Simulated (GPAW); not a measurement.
# How little is enough? Convergence of the optics of AlP

Aim: the cheapest settings that give the static response of AlP within 1 % of the best run.

Program: GPAW 26.7.0. Level of theory: DFT, PBE, plane-wave PAW (GPAW data sets), scalar-relativistic, RPA, optical limit. Results are calculated unless marked as measured.

The database entry behind the starting cell differs from later determinations by our own check (0.1 to 0.3 % short, probably kX units), so it need not match the best structure at ambient conditions.

**1. Starting point**

The structure is cubic, space group F-43m (No. 216). The conventional cell has a = 5.451 Å, b = 5.451 Å, c = 5.451 Å, α = 90.00°, β = 90.00°, γ = 90.00°. Nearest to P lie 4 Al at 2.36 Å. Al has 4 P at 2.36 Å nearest. Farther neighbours are not listed.

**2. Ground state**

First the ground state: is it a metal or has it a gap?

The input, gs.py:

```python
from ase import Atoms
from ase.dft.bandgap import bandgap
from gpaw import GPAW, PW, FermiDirac

atoms = Atoms(['P', 'Al'],
              cell=[[0.000000000000, 2.725500000000, 2.725500000000],
                    [2.725500000000, 0.000000000000, 2.725500000000],
                    [2.725500000000, 2.725500000000, 0.000000000000]],
              scaled_positions=[[0.750000000000, 0.750000000000, 0.750000000000],
                                [0.000000000000, 0.000000000000, 0.000000000000]],
              pbc=[True, True, True])
atoms.calc = GPAW(mode=PW(500), xc='PBE', kpts={'size': (7, 7, 7), 'gamma': True},
                  occupations=FermiDirac(0.05), maxiter=150, txt='gs.txt')
print('energy (eV)', atoms.get_potential_energy())
print('Fermi level (eV)', atoms.calc.get_fermi_level())
print('valence electrons', atoms.calc.get_number_of_electrons())
print('gap (eV)', bandgap(atoms.calc, output=None)[0])
print('direct gap (eV)', bandgap(atoms.calc, direct=True, output=None)[0])
atoms.calc.write('gs.gpw')
```

Run with:

```
OMP_NUM_THREADS=1 python gs.py
```

Numbers of over 12 decimals in the logs are rounded to 6 here.

The program printed:

```text
__  _  _
 | _ |_)|_||  |
 |__||  | ||/\| - 26.7.0

Versions:
  Python: 3.12.14
  ASE:    3.29.0
  Numpy:  2.5.5
  Scipy:  1.18.1
  Libxc:  7.0.0

Input parameters:
  mode=PW(ecut=500.0),
  kpts=MonkhorstPack(size=(7, 7, 7), gamma=True),
  maxiter=150,
  occupations=Occupations(name='fermi-dirac', width=0.05, fixmagmom=False),
  xc=XC(name='PBE')

Diagonalizing LCAO Hamiltonian
Converting LCAO to pw mode

[...]
|          6 |         8.862 |     0.000 |
|          7 |         8.862 |     0.000 |

Gap: 1.696 eV
Transition (v -> c):
  (s=0, k=0, n=3, [0.00, 0.00, 0.00]) -> (s=0, k=16, n=4, [0.43, 0.43, 0.00])
Direct/indirect transitions are different
Direct gap: 3.343 eV
Transition at: (s=0, k=0, n=3, [0.00, 0.00, 0.00])

--- standard output ---
energy (eV) -10.323186
Fermi level (eV) 5.133052
valence electrons 8.0
gap (eV) 1.696117
direct gap (eV) 3.343276
[key lines of the parts left out:]
Converged in 8 steps
Free energy:     -10.323186
dipole moment: (-6.402293, -6.402293, -6.402293)  # |e|*Ang
```

Wall time 3.6 s (1 thread of Arm Neoverse V1, shared host); peak memory 0.13 GiB.

There is a gap, 1.70 eV on this mesh (points off the mesh can give less), so no carriers' term is needed.

**3. Bands for the response**

At the fixed density, many empty bands are solved on the mesh of the response, since the spectrum sums over them.

The input, nscf.py:

```python
from ase.dft.bandgap import bandgap
from gpaw import GPAW, FermiDirac

calc = GPAW('gs.gpw').fixed_density(kpts={'size': (11, 11, 11), 'gamma': True}, nbands=44, convergence={'bands': 38},
                                    occupations=FermiDirac(0.001), txt='nscf.txt')
print('gap (eV)', bandgap(calc, output=None)[0])
print('direct gap (eV)', bandgap(calc, direct=True, output=None)[0])
print('top band over the Fermi level (eV)', min(calc.get_eigenvalues(kpt=k)[37] for k in range(len(calc.get_ibz_k_points()))) - calc.get_fermi_level())
calc.write('full.gpw', mode='all')
```

Run with:

```
OMP_NUM_THREADS=1 python nscf.py
```

The program printed:

```text
Diagonalizing LCAO Hamiltonian
Converting LCAO to pw mode
convergence criteria:
- Maximum integral of absolute [eigenst]ate change: 4e-08 eV^2 / valence electron
maximum number of iterations: 150

SCF iterations
|iter     |      energy | eigst |  dens |
|iter:   1||             | +4.05 |       |
|iter:   2||             | +2.70 |       |
|iter:   3||             | +1.69 |       |
[...]
|iter:  17||             | -6.90 |       |
|iter:  18||             | -7.19 |       |
|iter:  19||             | -7.59c|       |
SCF steps: 19
  __  _  _
 | _ |_)|_||  |
 |__||  | ||/\| - 26.7.0

Versions:
  Python: 3.12.14
  ASE:    3.29.0
  Numpy:  2.5.5
  Scipy:  1.18.1
  Libxc:  7.0.0

Input parameters:
  mode=PW(ecut=500.0),
  convergence={'bands': 38},
  gpts=array([20, 20, 20]),
  kpts=MonkhorstPack(size=(11, 11, 11), gamma=True),
  maxiter=150,
  nbands=44,
  occupations=Occupations(name='fermi-dirac', width=0.001, fixmagmom=False),
  parallel={},
  xc=XC(name='PBE')

--- standard output ---
gap (eV) 1.619547
direct gap (eV) 3.343276
top band over the Fermi level (eV) 41.286436
```

Wall time 57 s (1 thread); peak memory 0.18 GiB.

**4. Dielectric function, RPA**

Transitions between filled and empty bands, summed over the zone, give the optical response, so mesh, band count and broadening shape it.

The induced potential is part of this response.

The input, df.py:

```python
from gpaw.response.df import DielectricFunction

df = DielectricFunction('full.gpw', frequencies={'type': 'nonlinear', 'domega0': 0.03, 'omega2': 8},
                        ecut=60,
                        eta=0.15,
                        nbands=38,
                        txt='df.txt')
for direction in ['x']:
    df.get_dielectric_function(xc='RPA', direction=direction, filename=f'df_{direction}.csv')
```

Run with:

```
OMP_NUM_THREADS=1 python df.py
```

The program printed:

```text
Using integrator: PointIntegrator
NonLinearFrequencyDescriptor(from 0.000 to 57.067 eV, 482 points)
Nonperiodic BCs:  [False False False]
Using integrator: PointIntegrator
NonLinearFrequencyDescriptor(from 0.000 to 57.067 eV, 482 points)
Nonperiodic BCs:  [False False False]

Calculating chi0 body with:
    Ground state adapter containing:
    Number of spins: 1
    Number of kpoints: 1331
    Number of irreducible kpoints: 56
    Number of completely occupied states: 4
    Number of partially occupied states: 4

    Linear response parametrization:
    q_c: [0.0, 0.0, 0.0]
[...]
Calculating chi0 optical extensions with:
    Ground state adapter containing:
    Number of spins: 1
    Number of kpoints: 1331
    Number of irreducible kpoints: 56
    Number of completely occupied states: 4
    Number of partially occupied states: 4

    Linear response parametrization:
    Number of frequency points: 482
    Planewave cutoff: 60.0
    Number of bands: 38
    Number of planewaves: 51
    Broadening (eta): 0.15
Integrating chi0 head and wings.

Symmetries of q_c:
    Direct symmetries (Uq -> q): 24
    Indirect symmetries (TUq -> q): 24
In total 48 allowed symmetries.

56 groups of equivalent kpoints. 95.792637% reduction.

Integral kind: spectral function wings
```

Run time: 5.1 s. Hardware: 1 thread; peak memory 0.25 GiB.

Values under the direct gap are tails of Lorentzian lines. Table of Im ε, E ∥ x by photon energy; read off at these points:

```
photon energy (eV)  Im ε, E ∥ x
              0.00            0
              0.50       0.0405
              1.00       0.0872
              1.50        0.149
              2.00        0.245
              2.50        0.423
              3.00        0.886
              3.50         3.58
              4.00         11.2
              4.50         20.2
              5.00         15.8
              5.50         12.1
              5.66         14.2
              6.00         8.03
              6.50         6.91
              7.00         4.57
              7.50         4.60
              8.00         4.13
              8.50         2.58
              9.00         2.27
              9.50         2.10
             10.00         1.66
             10.50         1.59
             11.00         1.09
             11.50        0.868
             12.00        0.901
             12.50        0.689
             13.00        0.505
             13.50        0.442
             14.00        0.484
             14.50        0.405
```

**5. K-mesh of the sum at mesh points**

A plain sum over mesh points converges slowly, because sharp features of the joint density of states are sampled at few places.

df.py, as its differences from that of step 4:

```diff
@@ -5,3 +5,3 @@
                         eta=0.15,
-                        nbands=38,
+                        nbands=26,
                         txt='df.txt')
```

Each run of this series follows a band step on its own mesh, and only the first axis is run.

```
k-mesh of the sum at mesh points  electronic dielectric constant ε∞, mean over x, y and z (by symmetry where fewer were run)  against the last (%)  curve against the last (%)   time  memory (GiB)
                           4×4×4                                                                                       10.65                +41.42                        69.1  6.7 s          0.24
                           6×6×6                                                                                       8.294                +10.10                        35.4   11 s          0.24
                           8×8×8                                                                                       7.702                 +2.24                        24.4   16 s          0.24
                        11×11×11                                                                                       7.533                 +0.00                         0.0   62 s          0.25
```

The curve's departure is the area between Im ε of a run and of the last, over the area under the last, as far as both reach. Times are for 1 thread of Arm Neoverse V1, shared host, the bands' step included.

The Im ε has structure finer than the step of the table below, so its rows give means over 0.5 eV, whole bins alone (the curve runs from 0 to 15.0 eV). Peaks (eV: height): 4×4×4 3.81: 32.6, 4.38: 37.9, 5.71: 20.2; 8×8×8 4.47: 27.1, 5.66: 13.0; 11×11×11 4.52: 20.4, 5.66: 14.2.

The runs together. Im ε against photon energy; means over each step:

```
photon energy (eV)   4×4×4   8×8×8  11×11×11
               0.5  0.0778  0.0435    0.0407
               1.0   0.171  0.0942    0.0878
               1.5   0.305   0.163     0.151
               2.0   0.536   0.273     0.248
               2.5    1.06   0.492     0.433
               3.0    3.29    1.20     0.953
               3.5    17.9    5.71      4.05
               4.0    24.3    12.3      11.9
               4.5    34.3    22.2      18.7
               5.0    10.7    9.46      15.4
               5.5    13.3    10.7      12.7
               6.0    7.11    11.0      8.72
               6.5    2.08    8.41      6.36
               7.0    3.10    5.57      4.58
               7.5    1.69    3.56      4.46
               8.0    1.84    2.27      3.83
               8.5    1.98    2.74      2.54
               9.0    3.65    2.55      2.23
               9.5    3.47    2.06      2.02
              10.0    3.15    1.78      1.66
              10.5    2.05    1.67      1.59
              11.0    1.06    1.10      1.10
              11.5    1.10   0.963     0.926
              12.0   0.780   0.801     0.846
              12.5   0.607   0.571     0.694
              13.0   0.442   0.558     0.528
              13.5   0.577   0.413     0.446
              14.0   0.306   0.478     0.468
              14.5   0.198   0.487     0.412
```

The last two runs still differ by 2.2 %, so the k-mesh of the sum at mesh points isn't converged to 1 % within this series. The curve still moves by 24 % between the last two runs.

**6. Number of bands**

Each empty band adds transitions at higher energy and a little to the static response.

df.py, as its differences from that of step 5:

```diff
@@ -5,3 +5,3 @@
                         eta=0.15,
-                        nbands=26,
+                        nbands=7,
                         txt='df.txt')
```

The other runs of the series differ from it in this setting alone.

```
number of bands  electronic dielectric constant ε∞, mean over x, y and z (by symmetry where fewer were run)  against the last (%)  main peak (eV)  time  memory (GiB)
        7 bands                                                                                        7.29                 -3.23            4.53  60 s          0.23
        9 bands                                                                                       7.435                 -1.30            4.53  60 s          0.23
       14 bands                                                                                       7.484                 -0.65            4.52  61 s          0.24
       24 bands                                                                                       7.524                 -0.12            4.52  62 s          0.24
       38 bands                                                                                       7.533                 +0.00            4.52  62 s          0.25
```

Times are for 1 thread of Arm Neoverse V1, shared host, the bands' step included.

The runs together. Im ε against photon energy; read off at these points:

```
photon energy (eV)  7 bands  14 bands  38 bands
              0.00        0         0         0
              0.10  0.00777   0.00783   0.00791
              0.20   0.0156    0.0157    0.0159
              0.30   0.0235    0.0237    0.0239
              0.40   0.0315    0.0318    0.0321
              0.50   0.0398    0.0401    0.0405
              0.60   0.0482    0.0486    0.0491
              0.70   0.0570    0.0574    0.0580
              0.80   0.0661    0.0666    0.0673
              0.90   0.0756    0.0762    0.0770
              1.00   0.0856    0.0863    0.0872
              1.10   0.0962    0.0970    0.0980
              1.20    0.108     0.108     0.109
              1.30    0.120     0.121     0.122
              1.40    0.133     0.134     0.135
              1.50    0.147     0.148     0.149
              1.60    0.162     0.163     0.165
              1.70    0.179     0.180     0.182
              1.80    0.197     0.199     0.201
              1.90    0.218     0.220     0.222
              2.00    0.241     0.243     0.245
              2.10    0.267     0.269     0.271
              2.20    0.296     0.298     0.301
              2.30    0.330     0.333     0.336
              2.40    0.369     0.372     0.376
              2.50    0.416     0.419     0.423
              2.60    0.471     0.475     0.479
              2.70    0.538     0.542     0.547
              2.80    0.622     0.626     0.633
              2.90    0.729     0.734     0.741
              3.00    0.872     0.877     0.886
              3.10     1.07      1.08      1.09
              3.20     1.38      1.38      1.40
              3.30     1.84      1.85      1.86
              3.40     2.47      2.48      2.50
              3.50     3.53      3.55      3.58
              3.60     5.24      5.25      5.30
              3.70     6.85      6.87      6.93
              3.80     8.12      8.15      8.22
              3.90     9.18      9.25      9.35
              4.00     10.9      11.0      11.2
              4.10     13.9      14.1      14.3
              4.20     16.3      16.5      16.7
              4.30     17.3      17.6      17.8
              4.40     18.3      18.7      18.9
              4.50     19.6      20.0      20.2
              4.52     19.8      20.1      20.3
              4.60     19.0      19.2      19.3
              4.70     16.8      16.9      17.1
              4.80     16.1      16.3      16.4
              4.90     16.6      16.7      16.9
              5.00     15.6      15.7      15.8
              5.10     14.2      14.3      14.4
              5.20     13.3      13.4      13.5
```

From 14 bands on, the result stays within 1 % of the last run, at 97 % of its time.

**7. Local-field cutoff**

This series holds local fields. The dielectric matrix grows with this cutoff, and its cost grows faster.

The input, df.py:

```python
from gpaw.response.df import DielectricFunction

df = DielectricFunction('full.gpw', frequencies={'type': 'nonlinear', 'domega0': 0.03, 'omega2': 8},
                        ecut=10,
                        eta=0.15,
                        nbands=38,
                        txt='df.txt')
for direction in ['x']:
    df.get_dielectric_function(xc='RPA', direction=direction, filename=f'df_{direction}.csv')
```

The other runs of the series differ from it in this setting alone.

```
local-field cutoff  electronic dielectric constant ε∞, mean over x, y and z (by symmetry where fewer were run)  against the last (%)  main peak (eV)  curve against the last (%)  time  memory (GiB)
             10 eV                                                                                       8.663                +15.89            4.49                        20.8  62 s           0.2
             20 eV                                                                                       7.813                 +4.52            4.51                         6.3  62 s           0.2
             40 eV                                                                                       7.713                 +3.18            4.51                         5.5  62 s           0.2
             60 eV                                                                                       7.533                 +0.77            4.52                         1.2  62 s          0.25
            100 eV                                                                                       7.479                 +0.05            4.52                         0.1  64 s          0.37
            150 eV                                                                                       7.475                 +0.00            4.52                         0.0  70 s          0.82
```

Times are for 1 thread of Arm Neoverse V1, shared host, the bands' step included.

The runs together. Table of Im ε by photon energy; read off at these points:

```
photon energy (eV)   10 eV   60 eV  150 eV
              0.00       0       0       0
              0.50  0.0498  0.0405  0.0399
              1.00   0.108  0.0872  0.0859
              1.50   0.185   0.149   0.147
              2.00   0.304   0.245   0.241
              2.50   0.526   0.423   0.416
              3.00    1.10   0.886   0.868
              3.50    4.42    3.58    3.50
              4.00    14.8    11.2    10.9
              4.50    26.0    20.2    19.8
              5.00    18.9    15.8    15.7
              5.50    15.6    12.1    12.0
              5.61    16.8    13.8    13.8
              6.00    8.49    8.03    8.10
              6.50    7.23    6.91    6.97
              7.00    5.03    4.57    4.58
              7.50    4.70    4.60    4.63
              8.00    3.59    4.13    4.18
              8.50    2.31    2.58    2.60
              9.00    2.21    2.27    2.28
              9.50    1.48    2.10    2.12
             10.00    1.54    1.66    1.67
             10.50   0.983    1.59    1.61
             11.00   0.801    1.09    1.10
             11.50   0.622   0.868   0.876
             12.00   0.621   0.901   0.912
             12.50   0.479   0.689   0.695
             13.00   0.362   0.505   0.509
             13.50   0.325   0.442   0.445
             14.00   0.386   0.484   0.488
             14.50   0.298   0.405   0.409
```

From 60 eV on, the result stays within 1 % of the last run, at 88 % of its time. The whole curve is within 5 % from 60 eV on. The first run holds no local fields at all, since the cutoff lies under the shortest reciprocal vector.

**8. Outcome**

```
k-mesh of the sum at mesh points : not converged (7.533, 62 s)
number of bands                  : 14 bands (7.484, 61 s)
local-field cutoff               : 60 eV (7.533, 62 s)
```

In words: Settings that hold the static response within 1 %: local-field cutoff: 60 eV; number of bands: 14 bands. Not converged here: k-mesh of the sum at mesh points. The static response is most sensitive to the k-mesh of the sum at mesh points, where the cheapest run is off by 41.4 %. For the whole curve within 5 %: local-field cutoff: 60 eV. Converging each setting alone doesn't prove that they hold together. Convergence concerns the numerics only. Excitons and phonon-assisted transitions are missing; PBE gaps are as a rule too small, which pulls the onset down and ε∞ up. The sum runs over mesh points, so small or evenly spaced maxima can still be ripples of the mesh.

[Machine, clock and banner lines and Python warnings are left out of the logs.]

[Logs are printed without paths, hosts, clocks, repeated set-up lines and the standing remarks that a program may print on its own settings, such as how far it seeks lower states.]

[Hosts, paths, dates, database ids (printed as entryN), source tags and the programs' standing remarks are cut or masked in the printed files.]
